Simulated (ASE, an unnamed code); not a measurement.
# How settings change the result for fluorite-type LuH2, an end member of the LuH2–ScH2 series (96 atoms), part 2 of 2

Aim: see how far forces, energy and pressure of fluorite-type LuH2, an end member of the LuH2–ScH2 series (96 atoms) move when the settings change, and what each change costs. A setting counts as converged where the r.m.s. difference of forces stays under 1 % of the r.m.s. force.

unnamed code; Kohn-Sham DFT, PBE, PAW (set soft_2), plane waves.

The cell: 32 Lu and 64 H. Only the Γ point is sampled in the main run, in a cell whose shortest periodic width is 10 Å. No spin–orbit coupling is included.

So far. Step 10 (Cutoff 600 eV): Forces differ from the reference by 0.45 meV/Å r.m.s., 0.40 % of their size, within a tolerance of 1 %; the energy by -1.6 meV/atom and the pressure by -0.022 GPa. Step 11 (Other settings): Forces differ from the reference by 0.20 meV/Å r.m.s., 0.18 % of their size; the pressure by +0.039 GPa. It took 43 s and 12 cycles; the reference's time can't be set against it, since the two runs asked for unlike analyses.

### Step 13. What the reference run shows

The comparisons rest on this run, so its electronic structure is set out here.

Length of the force by element:

```tsv
element	coordination	atoms	mean length of the force (eV/Å)	spread	least	most
H	all	64	0.134	0.0494	0.0348	0.303
Lu	all	32	0.249	0.0953	0.0633	0.520
```

Löwdin charges by element (they lack the spilled electrons, 0.015 e an atom on average):

```tsv
element	coordination	atoms	mean charge (e)	spread	least	most
H	all	64	-0.169	0.0029	-0.176	-0.163
Lu	all	32	0.383	0.0159	0.349	0.411
```

Density of states as counts of states in windows of 1 eV (from the Fermi level), total and the larger projections:

```tsv
from (eV)	to (eV)	total	Lu f	Lu d	H s
-14	-10	0.0	0.0	0.0	0.0
-10	-9	2.0	0.0	0.0	0.9
-9	-8	0.0	0.0	0.0	0.0
-8	-7	12.6	0.1	1.1	6.6
-7	-6	31.4	0.7	9.9	15.1
-6	-5	453.0	422.2	12.2	17.5
-5	-4	64.1	22.3	14.0	26.2
-4	-3	10.8	2.1	4.6	4.1
-3	-2	6.0	0.0	5.4	0.0
-2	-1	12.0	0.0	11.6	0.0
-1	0	15.4	0.2	12.3	1.8
0	1	22.4	0.1	20.0	1.3
1	2	34.2	0.0	28.5	0.0
2	3	48.0	0.1	46.4	0.0
3	4	26.8	0.0	26.3	0.0
4	5	21.2	0.0	13.3	0.2
```

The curve was stored every 0.100 eV, coarse against its broadening of 0.08 eV, so these counts are rough.

The stored curve holds about 607 of the 864 electrons; the rest, give or take the few that broadening carries across the Fermi level, lie in deeper levels below its range.

The levels nearest the highest filled one (over half full), pooled over k-points and spins:

```tsv
level less the highest filled one (eV)	occupation
-0.0241	1.52
-0.0213	1.47
-0.0157	1.36
-0.0091	1.22
-0.0065	1.16
0	1.02
0.0052	0.902
0.011	0.773
0.0153	0.682
0.0167	0.652
0.836	0
0.842	0
```

Electrostatic potential energy in the ac plane at fractional y = 0.122, with atoms of H within 0.2 Å of it. With pseudopotentials it is smooth inside the atoms' cores, unlike the true potential.

Ten even steps from '0' (-19 eV) to '9' (14 eV), each cell a mean:
```
8999999999999888999999999998
9998899999889999988999998899
9970399997039999803999971399
9984699998369999835999983599
9999999899999999999998999999
8999998889999989999988899998
8999998889999989999988899998
9998999999889999988999998999
9960399997029999702999970299
9973699998459999835999984599
8999999999999989999999999999
8899998899999888999988999998
8899999899999888999998999998
9998899999899999988999998999
9970399997049999802999970399
9984699998369999945999983599
9999999899999999999998999999
8999998889999889999988899999
9999998899999889999988899999
9998899999889999988999998899
9960399997039999703999971299
9984699998469999835999984699
9999999999999999999999999999
8899999899999888999998999998
```
Columns run along a (10.1 Å; values clipped at the 3rd and 97th percentile), rows up along c (10.1 Å). Atoms in or near the plane, at fractional coordinates: H at (0.12, 0.12), H at (0.38, 0.13), H at (0.37, 0.37), H at (0.12, 0.38), H at (0.12, 0.62), H at (0.38, 0.63), H at (0.37, 0.88), H at (0.12, 0.88), H at (0.62, 0.12), H at (0.88, 0.13), H at (0.88, 0.37), H at (0.63, 0.37), H at (0.63, 0.63), H at (0.88, 0.62) and more.

Valence density in the ac plane at fractional y = 0.122, with atoms of H within 0.2 Å of it. It is the smooth field of the valence electrons, not physical close to the nuclei.

Values in units of 1e-1 e/Å³, 13 rows by 16 columns, each cell a mean:
```
1.5 2.3 2.6 1.5 1.4 2.3 2.6 1.6 1.6 2.2 2.6 1.6 1.4 2.2 2.5 1.6
1.6 6.2 8.9 2.2 1.6 6.5 9.0 2.1 1.6 6.0 9.6 2.3 1.6 6.4 9.0 2.2
1.4 2.2 2.5 1.7 1.6 2.3 2.6 1.5 1.4 2.2 2.8 1.8 1.7 2.4 2.7 1.6
1.5 1.7 1.8 1.6 1.8 1.8 1.9 1.5 1.4 1.7 1.9 1.7 1.8 1.8 1.9 1.5
1.7 6.3 7.9 2.0 1.5 5.4 8.9 2.3 1.6 5.6 8.7 2.2 1.6 5.6 8.7 2.3
1.7 3.6 4.1 1.7 1.4 3.1 4.3 1.9 1.6 3.2 4.2 1.8 1.4 3.2 4.3 1.9
1.8 1.5 1.5 1.4 1.5 1.4 1.5 1.7 1.8 1.5 1.5 1.5 1.5 1.4 1.5 1.6
1.6 4.6 6.3 2.0 1.6 4.8 5.9 1.9 1.6 4.4 6.6 2.0 1.5 4.4 6.2 2.0
1.5 4.5 6.2 2.0 1.6 5.1 6.3 1.9 1.5 4.4 6.6 2.0 1.6 4.7 6.6 2.0
1.4 1.4 1.5 1.6 1.7 1.5 1.5 1.5 1.6 1.4 1.5 1.6 1.7 1.5 1.5 1.4
1.5 3.3 4.1 1.8 1.5 3.3 4.2 1.8 1.5 3.1 4.0 1.8 1.5 3.3 4.4 1.8
1.6 6.2 8.2 2.0 1.5 5.7 8.5 2.1 1.6 5.9 8.6 2.1 1.5 5.4 8.5 2.2
1.6 1.7 1.7 1.4 1.4 1.6 1.7 1.5 1.6 1.8 1.9 1.4 1.4 1.6 1.7 1.6
```
Columns run along a (10.1 Å), rows up along c (10.1 Å). Atoms in or near the plane, at fractional coordinates: H at (0.12, 0.12), H at (0.38, 0.13), H at (0.37, 0.37), H at (0.12, 0.38), H at (0.12, 0.62), H at (0.38, 0.63), H at (0.37, 0.88), H at (0.12, 0.88), H at (0.62, 0.12), H at (0.88, 0.13), H at (0.88, 0.37), H at (0.63, 0.37), H at (0.63, 0.63), H at (0.88, 0.62) and more.

Mean Löwdin charges: H -0.17, Lu +0.38 e. Charges this small depend on the projection, at times even in sign. Within 0.4 eV of the Fermi level the largest share is Lu d (97 % of the projected weight).

### Step 14. Local order

Bonds and neighbours are counted at the geometry of the runs.

Density 9.22 g/cm³, 10.62 Å³ an atom.

g(r), total and by pair (bins of 0.2 Å):

```tsv
r (Å)	total	H-H	H-Lu	Lu-Lu
2.00	0.02	0.00	0.05	0.00
2.20	4.72	0.00	10.64	0.00
2.40	0.78	1.75	0.00	0.00
2.60	1.90	4.26	0.00	0.00
2.80	0.00	0.00	0.00	0.00
3.00	0.00	0.00	0.00	0.00
3.20	0.00	0.00	0.00	0.00
3.40	0.07	0.12	0.00	0.20
3.60	3.93	5.91	0.00	11.85
3.80	0.00	0.00	0.00	0.00
4.00	0.00	0.00	0.00	0.00
4.20	3.90	0.03	8.73	0.00
4.40	1.17	2.64	0.00	0.00
4.60	0.00	0.00	0.00	0.00
4.80	0.00	0.00	0.00	0.00
5.00	0.99	1.49	0.00	2.97
5.20	0.01	0.01	0.00	0.03
5.40	1.60	0.00	3.60	0.00
5.60	2.78	4.79	1.46	0.00
5.80	0.01	0.01	0.00	0.00
6.00	0.03	0.04	0.00	0.11
6.20	2.64	3.97	0.00	7.89
6.40	0.18	0.00	0.42	0.00
6.60	1.93	0.00	4.33	0.00
6.80	0.00	0.00	0.00	0.00
7.00	0.29	0.46	0.00	0.81
7.20	0.71	1.04	0.00	2.20
7.40	2.44	0.14	5.35	0.00
```

Bonds by pair of elements; cutoffs follow the first minimum of g(r), held within bounds set by covalent radii, and pairs that aren't listed don't count as bonded:

```tsv
pair A-B	cutoff (Å)	bonds	mean length (Å)	spread (Å)	shortest (Å)	B about A	A about B
H-Lu	2.62	256	2.18	0.027	2.08	4	8
```

How many atoms have how many bonded neighbours:

```tsv
element	mean	4	8
H	4	64	0
Lu	8	0	32
```

For some of the pairs, g(r) has its first main peak near 2.52 Å (H-H), 2.18 Å (H-Lu) and 3.56 Å (Lu-Lu). With the cutoffs above, all H atoms have 4 and all Lu atoms have 8 bonded neighbours.

Local excerpt of 10 atoms (numbers count through the whole input) about Lu94, which bears the longest force; x, y, z are measured from there.

```tsv
atom	x	y	z	distance (Å)	bonds	Löwdin charge (e)	Fx	Fy	Fz (eV/Å)
Lu94	0.00	0.00	0.00	0.00	8	0.36	0.089	0.237	-0.454
H86	-1.23	-1.20	1.18	2.08	4	-0.17	-0.138	-0.183	0.198
H93	-1.24	1.25	1.19	2.13	4	-0.17	-0.059	0.178	0.089
H90	1.27	-1.24	1.23	2.16	4	-0.16	0.019	0.059	-0.019
H95	1.25	1.29	1.20	2.16	4	-0.17	0.063	-0.010	0.018
H84	-1.25	-1.22	-1.30	2.18	4	-0.17	-0.072	-0.029	0.004
H80	1.27	-1.20	-1.32	2.19	4	-0.17	0.022	-0.031	0.041
H77	-1.28	1.24	-1.32	2.22	4	-0.17	0.150	0.162	0.056
H75	1.27	1.33	-1.30	2.25	4	-0.17	-0.028	-0.121	0.002
Lu91	0.04	-2.48	2.47	3.50	8	0.40	-0.143	-0.103	0.004
```

The column of bonds counts only the pairs H-Lu within 2.62 Å; other neighbours, such as metal atoms beside each other in a compound, aren't counted, and periodic images can show an atom twice.

### Step 15. Outcome

```json
{"free energy per atom": "-4921.9846 eV/atom", "density": "9.221 g/cm³", "pressure": "0.3971 GPa", "r.m.s. force component": "0.1116 eV/Å", "wall time of the 10 DFT runs": "9.3 min"}
```

In words: Tightening the reference moves its forces by 0.40 % with a cutoff of 600 eV and 52 % with the k-mesh 2×2×2, so it isn't converged in k-sampling. Of the other numerical variants, support functions medium (0.67 %) stays within 1 % of the reference; cutoff 200 eV (19 %) lies over 1 %. Among the changes of functional, dispersion, potentials or spin set against this reference that can be judged, functional LDA moves the forces most, by 9.1 meV/Å r.m.s. (8.1 %). Left aside here: hamiltonian.pseudopotentials.kind = "paw" and hamiltonian.pseudopotentials.source = "dft" (0.20 meV/Å). At 96 atoms the run with support functions medium takes roughly 5.9 times the time of plane waves (whose run also made extra analyses, so the like-for-like ratio is larger), in 26 SCF cycles against 11. Differences between support functions and plane waves include what basis error the plane-wave run still has.

12 levels are partly filled, by over 2 % (at Γ alone): no clear gap opens at this level. With the cutoffs above, all H atoms have 4 and all Lu atoms have 8 bonded neighbours.

What to keep in mind: The geometry was built by rule, was displaced at random and isn't relaxed at this level: its force components are 0.11 eV/Å r.m.s.

Measured cost of this study's runs, whether or not they are used above (LuH2, 96 atoms), on shared hosts:

| program | run | level | k-mesh | cutoff | hardware | wall time |
| --- | --- | --- | --- | --- | --- | --- |
| ASE | building the cell | – | – | – | 1 thread of Intel Xeon at 2.80GHz (Skylake/Cascade Lake) | 0.64 s |
| unnamed code | SCF and DOS | PBE | 1×1×1 | 420 eV | 8 threads of Arm Neoverse V2 | 25 s |
| unnamed code | SCF and DOS | LDA | 1×1×1 | 420 eV | 8 threads of Arm Neoverse V2 | 20 s |
| unnamed code | SCF and DOS | PBE | 2×2×2 | 420 eV | 8 threads of Arm Neoverse V2 | 2.9 min |
| unnamed code | SCF and DOS | PBE+D3(BJ) | 1×1×1 | 420 eV | 8 threads of Arm Neoverse V2 | 21 s |
| unnamed code | SCF and DOS | PBE | 1×1×1 | 1360.6 eV | 8 threads of Arm Neoverse V2 | 69 s |
| unnamed code | SCF and DOS | revPBE | 1×1×1 | 420 eV | 8 threads of Arm Neoverse V2 | 19 s |
| unnamed code | SCF and DOS (altered settings) | PBE | 1×1×1 | 200 eV | 8 threads of Arm Neoverse V2 | 6.4 s |
| unnamed code | SCF and DOS | PBE, medium-accuracy support functions | 1×1×1 | 420 eV | 8 threads of Arm Neoverse V2 | 2.5 min |
| unnamed code | SCF and DOS | PBE | 1×1×1 | 600 eV | 8 threads of Arm Neoverse V2 | 30 s |
| unnamed code | SCF and DOS | PBE | 1×1×1 | 800 eV | 8 threads of Arm Neoverse V2 | 43 s |

[Logs are printed without paths, hosts, clocks, repeated set-up lines and the standing remarks that a program may print on its own settings, such as how far it seeks lower states.]

[Hosts, paths, dates, database ids (printed as entryN), source tags and the programs' standing remarks are cut or masked in the printed files.]
